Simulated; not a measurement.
# Ta2CS2 (R-3m) as a conductor: channels at the Fermi level

Is Ta2CS2 (R-3m) a good ballistic conductor along one low-index direction?

Calculated with an electronic-structure code; plane-wave DFT, PBE, PAW files; ballistic transport by layer matching (Landauer), zero bias.

### Step 1. The structure

The structure is trigonal, space group R-3m (No. 166). The conventional cell has a = 3.288 Å, b = 3.288 Å, c = 26.594 Å, α = 90.00°, β = 90.00°, γ = 120.00°. Ta has 3 C at 2.24 Å and 3 S at 2.48 Å nearest. Nearest to C lie 6 Ta at 2.24 Å. Nearest to S lie 3 Ta at 2.48 Å. Farther neighbours and most contacts between anions are not listed.

Structure file:

```cif
data_structure
_symmetry_space_group_name_H-M 'R-3m:H'
_symmetry_Int_Tables_number 166
_cell_length_a 3.2878
_cell_length_b 3.2878
_cell_length_c 26.5945
_cell_angle_alpha 90.000
_cell_angle_beta 90.000
_cell_angle_gamma 120.000
_cell_volume 248.97
loop_
_atom_site_label
_atom_site_type_symbol
_atom_site_symmetry_multiplicity
_atom_site_Wyckoff_symbol
_atom_site_fract_x
_atom_site_fract_y
_atom_site_fract_z
_atom_site_occupancy
Ta1 Ta 6 c 0.66667 0.33333 0.95550 1
C1 C 3 a 0.00000 0.00000 0.00000 1
S1 S 6 c 0.00000 0.00000 0.77142 1
```

### Step 2. The bulk crystal

A single point of the primitive cell comes first: the pressure and the density of states show where the cell and the Fermi level stand.

Contents of input.yaml:

```yaml
crystal:
  lattice:
    - [1.6439214116, 0.9491184695, 8.8648182463]
    - [-1.6439214116, 0.9491184695, 8.8648182463]
    - [0.0, -1.898236939, 8.8648182463]
  atoms:
    - { symbol: Ta, position: [0.6221631, 0.6221631, 0.6221631] }
    - { symbol: Ta, position: [0.3778369, 0.3778369, 0.3778369] }
    - { symbol: C, position: [1.0, 0.0, 0.0] }
    - { symbol: S, position: [0.77142196, 0.77142196, 0.77142196] }
    - { symbol: S, position: [0.22857804, 0.22857804, 0.22857804] }
hamiltonian:
  xc: pbe
scf:
  occupations: { method: methfessel_paxton, width: 0.05 }
kpoints:
  mp_grid: { grid: [14, 14, 14] }
output:
  dos: { projected: false, e_range: [-8, 6], de: 0.05 }
  forces: true
  stress: true
  write_potential: true
  write_density: true
  volumetric_format: npy
  elf: true
```

On the command line:

```sh
dft run input.yaml --threads 2 --pin off --max-ram 4096MiB --backend cpu --events-out ev --progress --plain --runs-dir out
```

Numbers of over 12 decimals in the logs are rounded to 6 here.

The log of the run:

```text
basis.fft_grid_basis auto: the FFT boxes are laid along the combinations [[1, -1, 0], [0, 1, 0], [0, -1, 1]] of the cell's own vectors, 3.288, 9.066 and 3.288 Å long. The dense box has 24×64×24 points. Along the cell's own vectors, as sized, it would have 64×64×64, 7.11 times as many. Of the 12 symmetry operations that the crystal satisfies within crystal.symmetry.tolerance (time reversal apart; of a slab, those that [...]
Engine: dft, aarch64-unknown-linux-gnu
Pseudopotentials: kind: paw
Pseudopotential: Ta, paw, valence charge 13, recommended cutoff 420 eV (normal), Ta.paw
Pseudopotential: C, paw, valence charge 4, recommended cutoff 420 eV (normal), C.paw
Pseudopotential: S, paw, valence charge 6, recommended cutoff 420 eV (normal), S.paw
Functional definition: PBE
  parameter kappa = 0.804
  parameter beta = 0.066725
  exchange = pbe_x(kappa = kappa, mu = beta*pi^2/3)
  correlation = pbe_c(beta = beta)
Crystal: 5 atoms, lattice volume = 82.989 Å³
Basis set: ecut = 420 eV, 1631 PW (Γ), FFT grids on a1−a2, a2, −a2+a3, exchange–correlation on 48×128×48 points (8 copies of the dense FFT grid, shifted against one another)
Bands: 26, of which v1, the nominal top of the filled ones, is band 21 counted from 1 (20 counted from 0)
Symmetry: 12 space group operations
Space group: R-3m (ITA 166), of the structure as read, at distance tolerance 4.4e-5 Å
k-points: 288 of 2744
Non-local potential: Ta, projectors of the file, l = 0: 3, l = 1: 2, l = 2: 2, l = 3: 1
Non-local potential: C, projectors of the file, l = 0: 2, l = 1: 2, l = 2: 1
Non-local potential: S, projectors of the file, l = 0: 2, l = 1: 2, l = 2: 2
PAW form: soft (Blöchl's): semilocal exchange-correlation on the pseudo side does not see the compensation charge
PAW one-centre angular grid: Ta, 590 points (default); XC on 64 Gauss nodes
PAW one-centre angular grid: C, 110 points (default); XC on 64 Gauss nodes
PAW one-centre angular grid: S, 110 points (default); XC on 64 Gauss nodes
Initial density: superposition of atomic densities (neutral atoms: chi_scale 0, normalization atom), corrected by the library's trained network
Initial wavefunctions: pseudopotential atomic-orbital guess
Functional: x = pbe(κ = 0.804, μ = 0.219515), c = pbe(β = 0.066725)
SCF iter   1: F=—  HF=-21924.292591 eV  |F-HF|=—  |Δ(HF+E_count)|=         —  Δρ=4.72e-3  dr2=1.52e-1  ethr=1.77e-3  ⟨swp⟩=6.5  Hψ=36944  notcnv=0
preconditioner: auto → LDOS  [metal: Δε(μ)=0.005 eV  Ē_g=8.027 eV  σ=0.050 eV  W_gap=0.09  n_scr=24 (ndim 8)  ℏωp=20.8 eV  f_vac=0.036  D(μ)=2.63/eV (n_scr^D=18)  β→1.0]
SCF iter   2: F=—  HF=-21924.278523 eV  |F-HF|=—  |Δ(HF+E_count)|=   1.41e-2  S|Δr|=    0.00e0  Δρ=2.11e-3  dr2=4.45e-3  ethr=3.61e-4  ⟨swp⟩=2.3  Hψ=11329  notcnv=0  defer=187
SCF iter   3: F=—  HF=-21924.278191 eV  |F-HF|=—  |Δ(HF+E_count)|=   3.32e-4  S|Δr|=    0.00e0  Δρ=1.24e-3  dr2=5.18e-3  ethr=1.06e-5  ⟨swp⟩=3.1  Hψ=12258  notcnv=0  defer=220
SCF iter   4: F=—  HF=-21924.277283 eV  |F-HF|=—  |Δ(HF+E_count)|=   9.07e-4  S|Δr|=    0.00e0  Δρ=2.43e-4  dr2=8.18e-5  ethr=1.06e-5  ⟨swp⟩=2.0  Hψ=10049  notcnv=0  defer=220
SCF iter   5: F=—  HF=-21924.277321 eV  |F-HF|=—  |Δ(HF+E_count)|=   3.80e-5  S|Δr|=    0.00e0  Δρ=5.33e-5  dr2=2.78e-6  ethr=1.95e-7  ⟨swp⟩=2.0  Hψ=12352  notcnv=0  defer=220
SCF iter   6: F=—  HF=-21924.277321 eV  |F-HF|=—  |Δ(HF+E_count)|=   4.90e-7  S|Δr|=    0.00e0  Δρ=1.10e-5  dr2=1.22e-7  ethr=6.63e-9  ⟨swp⟩=2.0  Hψ=12561  notcnv=0  defer=220
SCF iter   7: F=-21924.277321 eV  HF=-21924.277321 eV  |F-HF|=7.31e-10  |Δ(HF+E_count)|=   2.99e-8  S|Δr|=    0.00e0  Δρ=2.18e-6  dr2=4.59e-9  ethr=2.38e-10  ⟨swp⟩=14.6  Hψ=61532  notcnv=0
SCF 1 converged in 7 iterations: F = -21924.277321 eV  dr2 = 4.59e-9
  greatest PAW one-centre occupation: 0.999 electrons in one spin orbital (limit 2), on the Ta atom at site 1 (counted from 0), in its partial waves of l = 0
SCF converged after 7 iterations
Stability not checked: this state was not tested for a lower state beside it, because cold or Methfessel-Paxton smearing, or corrected tetrahedra, fill the levels in a way that the test cannot read (fill_not_monotonic; see scf.lower_state_search)
Free energy (F): -21924.277321 eV
Harris-Foulkes:  -21924.277321 eV  (|F-HF|=7.31e-10)
Internal energy: -21924.276649 eV  (E = F + TS)
E sigma→0 (E₀):  -21924.277153 eV
Entropy (-TS):   -0.000671 eV (-0.134 meV/atom)
Fermi energy:    12.254685 eV
--- Per-component energies (eV) ---
  E_band       = -334.104334
  E_kinetic    = 1035.755930
  E_local      = -3507.515787  (includes V_loc(G=0)·N_el)
  E_nonlocal   = 112.135081
  E_hartree    = 1456.818185
  E_xc         = -681.289315
  E_vxc        = -645.316094  (∫ρ·V_xc dr)
  E_paw        = -18092.997737  (= ΣΔE_a)
  E_vpaw       = -242.797678  (= ΣTr[D̂ρ^β])
  E_aug_tail   = 0.000359  (compensation charges beyond the density's cutoff)
  E_ewald      = -2247.183366
  E_smearing   = -0.000671  (= −TS)
  E_closure    = 0.000000  (closes the sum)
  Σ components = -21924.277321   (vs F -21924.277321, Δ=0.00e0)
--- Forces (eV/Å), atoms counted from 1 ---
  atom   1  Ta     0.00000000    -0.00000000     0.23307475
  atom   2  Ta     0.00000000     0.00000000    -0.23307475
  atom   3  C      0.00000000     0.00000000     0.00000000
  atom   4  S      0.00000000     0.00000000     0.25671370
  atom   5  S      0.00000000    -0.00000000    -0.25671370
  max |Σ_I F_I| component: 2.31e-18 eV/Å
--- Stress (GPa, compression-positive) ---
        0.873494       0.000000       0.000000
        0.000000       0.873494      -0.000000
        0.000000      -0.000000       2.796878
  P = ⅓ Tr σ = 1.5146 GPa (15.146 kbar)
--- Band table (eV; the first three rows and the last of 288) ---
  k-point 0: bands = [... 17 lower, 10.8836, 11.4707, 11.4707, 11.9135, 11.9135, 12.0509, 14.0128, 14.0128, ... 1 higher]
  k-point 1: bands = [... 17 lower, 10.7968, 11.0309, 11.0605, 11.7221, 12.2648, 12.4517, 13.9939, 14.1345, ... 1 higher]
  k-point 2: bands = [... 17 lower, 9.9239, 10.6217, 10.8408, 11.3563, 12.5940, 12.8393, 14.0300, 14.5476, ... 1 higher]
  k-point 287: bands = [... 17 lower, 9.9328, 11.4683, 11.4683, 11.8697, 11.8697, 12.4530, 14.0171, 14.0171, ... 1 higher]
```

It took 22 s on 2 threads of Arm Neoverse V2, shared host; peak memory 0.68 GiB.

This step gave:

| Quantity | Value |
| --- | --- |
| free energy | -21924.2773 eV |
| energy at zero smearing | -21924.2772 eV |
| Fermi energy | 12.25 eV |
| pressure | 1.515 GPa |

The density of states has structure finer than the step of the table below, so its rows give means over 0.5 eV, whole bins alone (the curve runs from -8 to 2.05 eV). Peaks (eV: height): -6.50: 2.49, -5.65: 5.82, -4.70: 10.7, -4.45: 4.80, -4.00: 4.62, -3.70: 4.17, -2.60: 5.88.

Cut short of the highest computed levels, where the bands run out. Table of density of states by energy, zero at the Fermi level; means over each step:

```tsv
energy (eV)	density of states (states/eV a cell)
-7.5	0.340
-7.0	1.16
-6.5	1.96
-6.0	1.09
-5.5	3.36
-5.0	4.49
-4.5	5.09
-4.0	3.60
-3.5	3.44
-3.0	4.04
-2.5	4.51
-2.0	2.14
-1.5	1.69
-1.0	1.36
-0.5	1.25
0.0	1.32
0.5	1.30
1.0	1.29
1.5	1.80
```

Electrostatic potential energy in the ac plane of the conventional cell at fractional y = 0.000, with atoms of Ta and C and S within 0.2 Å of it. With pseudopotentials it is smooth inside the atoms' cores, unlike the true potential.

Values in eV, 24 rows by 14 columns, each cell a mean:
```
-12  -9   0   7   7   4   2   1   3   5   8   6  -3 -10
 14  14  13  11   8   4   2   1   2   6   9  11  13  14
 16  16  15  14  13  10   8   7   9  11  13  15  16  16
 17  17  17  17  16  16  16  16  16  16  17  17  17  17
  2   3   8  12  15  16  17  17  17  16  14  11   6   3
-20 -23 -21  -6   7  12  14  14  14  11   4 -11 -24 -22
  6   7   8   8   7   3   0  -1   1   4   7   9   8   7
 11  11  11  10   9   6   4   3   4   7   9  10  11  11
-28 -26 -20  -9   2   8  11  11  10   7  -1 -12 -23 -27
-27 -26 -19  -8   2   9  11  12  11   7   0 -11 -22 -26
 13  13  13  13  12  10   8   8   9  11  13  13  13  13
 17  17  17  17  16  16  16  16  16  16  17  17  17  17
 17  17  17  16  16  15  15  15  15  16  16  17  17  17
 10  11  12  12  12  10   8   8   9  11  12  12  11  11
-33 -31 -25 -13   0   8  11  12  10   6  -3 -16 -28 -32
-21 -19 -13  -4   4   9  11  11  10   8   2  -6 -16 -20
 12  12  11  10   8   4   2   1   2   5   8  10  12  12
  1   2   5   8   7   5   3   2   3   6   8   7   4   1
-20 -23 -21  -6   7  13  14  15  14  12   5 -11 -24 -22
  8   9  12  14  16  17  17  17  17  16  15  14  11   9
 17  17  17  16  16  15  15  15  15  16  16  17  17  17
 16  16  15  14  12  10   8   7   8  11  13  14  15  16
 14  13  12  10   7   3   0  -1   0   4   8  11  13  14
-19 -17  -5   6   8   6   4   4   5   7   8   4 -10 -18
```
Columns run along a (3.3 Å; values clipped at the 3rd and 97th percentile), rows up along c (26.6 Å), edges of the conventional cell, whose origin can differ from the input's. Atoms in or near the plane, at fractional coordinates: Ta at (0.00, 0.62), Ta at (0.00, 0.38), C at (0.00, 0.00), S at (0.00, 0.77), S at (0.00, 0.23).

Valence density in the ac plane of the conventional cell at fractional y = 0.000, with atoms of Ta and C and S within 0.2 Å of it. It is the smooth field of the valence electrons, not physical close to the nuclei.

Ten steps, logarithmic in the rise over the least value, from '0' (0.0 e/Å³) to '9' (3.3 e/Å³), each cell a mean:
```
77665555555677
33344566554333
11234556554321
00011222221100
66543211123456
67776433356776
55555555555555
44445566654444
99976555556899
99875444456899
33344555554433
00011222221000
00112233322100
33445555554443
99986444456899
99875555556789
33445566654443
66655555555566
67775433356776
55432100112445
00112233322100
12234566654322
33344566554433
77765555555677
```
Columns run along a (3.3 Å), rows up along c (26.6 Å), edges of the conventional cell, whose origin can differ from the input's. Atoms in or near the plane, at fractional coordinates: Ta at (0.00, 0.62), Ta at (0.00, 0.38), C at (0.00, 0.00), S at (0.00, 0.77), S at (0.00, 0.23).

ELF in the ac plane of the conventional cell at fractional y = 0.000, with atoms of Ta and C and S within 0.2 Å of it. It is the smooth field of the valence electrons, not physical close to the nuclei.

Values, 24 rows by 14 columns, each cell a mean:
```
0.56 0.60 0.63 0.53 0.37 0.26 0.23 0.24 0.24 0.29 0.42 0.57 0.63 0.59
0.20 0.21 0.22 0.24 0.27 0.32 0.36 0.37 0.35 0.30 0.26 0.22 0.20 0.20
0.04 0.07 0.18 0.38 0.59 0.74 0.80 0.81 0.79 0.70 0.54 0.31 0.12 0.05
0.07 0.07 0.07 0.11 0.20 0.31 0.38 0.41 0.37 0.28 0.17 0.09 0.06 0.07
0.80 0.79 0.74 0.64 0.47 0.23 0.08 0.04 0.11 0.31 0.52 0.67 0.76 0.80
0.29 0.45 0.71 0.82 0.76 0.53 0.27 0.18 0.32 0.62 0.79 0.81 0.64 0.39
0.52 0.51 0.47 0.39 0.28 0.21 0.20 0.21 0.21 0.23 0.31 0.41 0.49 0.51
0.21 0.23 0.26 0.30 0.33 0.36 0.38 0.39 0.38 0.35 0.32 0.28 0.24 0.22
0.42 0.48 0.50 0.39 0.29 0.36 0.47 0.51 0.44 0.32 0.31 0.43 0.51 0.46
0.42 0.47 0.50 0.40 0.31 0.35 0.43 0.47 0.42 0.32 0.31 0.44 0.50 0.46
0.11 0.13 0.24 0.43 0.61 0.73 0.76 0.77 0.75 0.69 0.56 0.38 0.21 0.13
0.02 0.02 0.05 0.11 0.21 0.30 0.34 0.36 0.34 0.27 0.19 0.10 0.04 0.02
0.02 0.04 0.08 0.17 0.29 0.40 0.45 0.47 0.44 0.37 0.25 0.13 0.05 0.03
0.14 0.16 0.26 0.42 0.59 0.71 0.75 0.76 0.75 0.69 0.55 0.37 0.21 0.15
0.41 0.50 0.56 0.44 0.27 0.28 0.37 0.41 0.35 0.26 0.31 0.49 0.56 0.47
0.42 0.44 0.43 0.35 0.32 0.41 0.52 0.56 0.50 0.38 0.31 0.38 0.44 0.44
0.23 0.23 0.25 0.26 0.28 0.31 0.33 0.34 0.32 0.30 0.28 0.27 0.25 0.23
0.56 0.57 0.56 0.48 0.36 0.26 0.20 0.19 0.21 0.28 0.40 0.51 0.57 0.57
0.33 0.48 0.73 0.83 0.77 0.53 0.26 0.16 0.32 0.63 0.80 0.82 0.66 0.42
0.72 0.70 0.63 0.52 0.36 0.17 0.06 0.03 0.08 0.23 0.41 0.55 0.66 0.71
0.03 0.03 0.06 0.14 0.27 0.41 0.49 0.52 0.48 0.37 0.24 0.12 0.05 0.03
0.05 0.07 0.18 0.38 0.59 0.73 0.78 0.79 0.77 0.69 0.53 0.33 0.14 0.07
0.28 0.27 0.24 0.22 0.22 0.26 0.30 0.31 0.29 0.24 0.22 0.23 0.26 0.28
0.48 0.57 0.66 0.60 0.45 0.30 0.25 0.24 0.25 0.34 0.50 0.64 0.65 0.54
```
Columns run along a (3.3 Å), rows up along c (26.6 Å), edges of the conventional cell, whose origin can differ from the input's. Atoms in or near the plane, at fractional coordinates: Ta at (0.00, 0.62), Ta at (0.00, 0.38), C at (0.00, 0.00), S at (0.00, 0.77), S at (0.00, 0.23).

The pressure of 1.5 GPa shows that this functional would expand the cell, by an amount that the stiffness sets; the lattice is kept as given.

[end of part 1 of 2]

[Logs are printed without paths, hosts, clocks, repeated set-up lines and the standing remarks that a program may print on its own settings, such as how far it seeks lower states.]

[Hosts, paths, dates, database ids (printed as entryN), source tags and the programs' standing remarks are cut or masked in the printed files.]
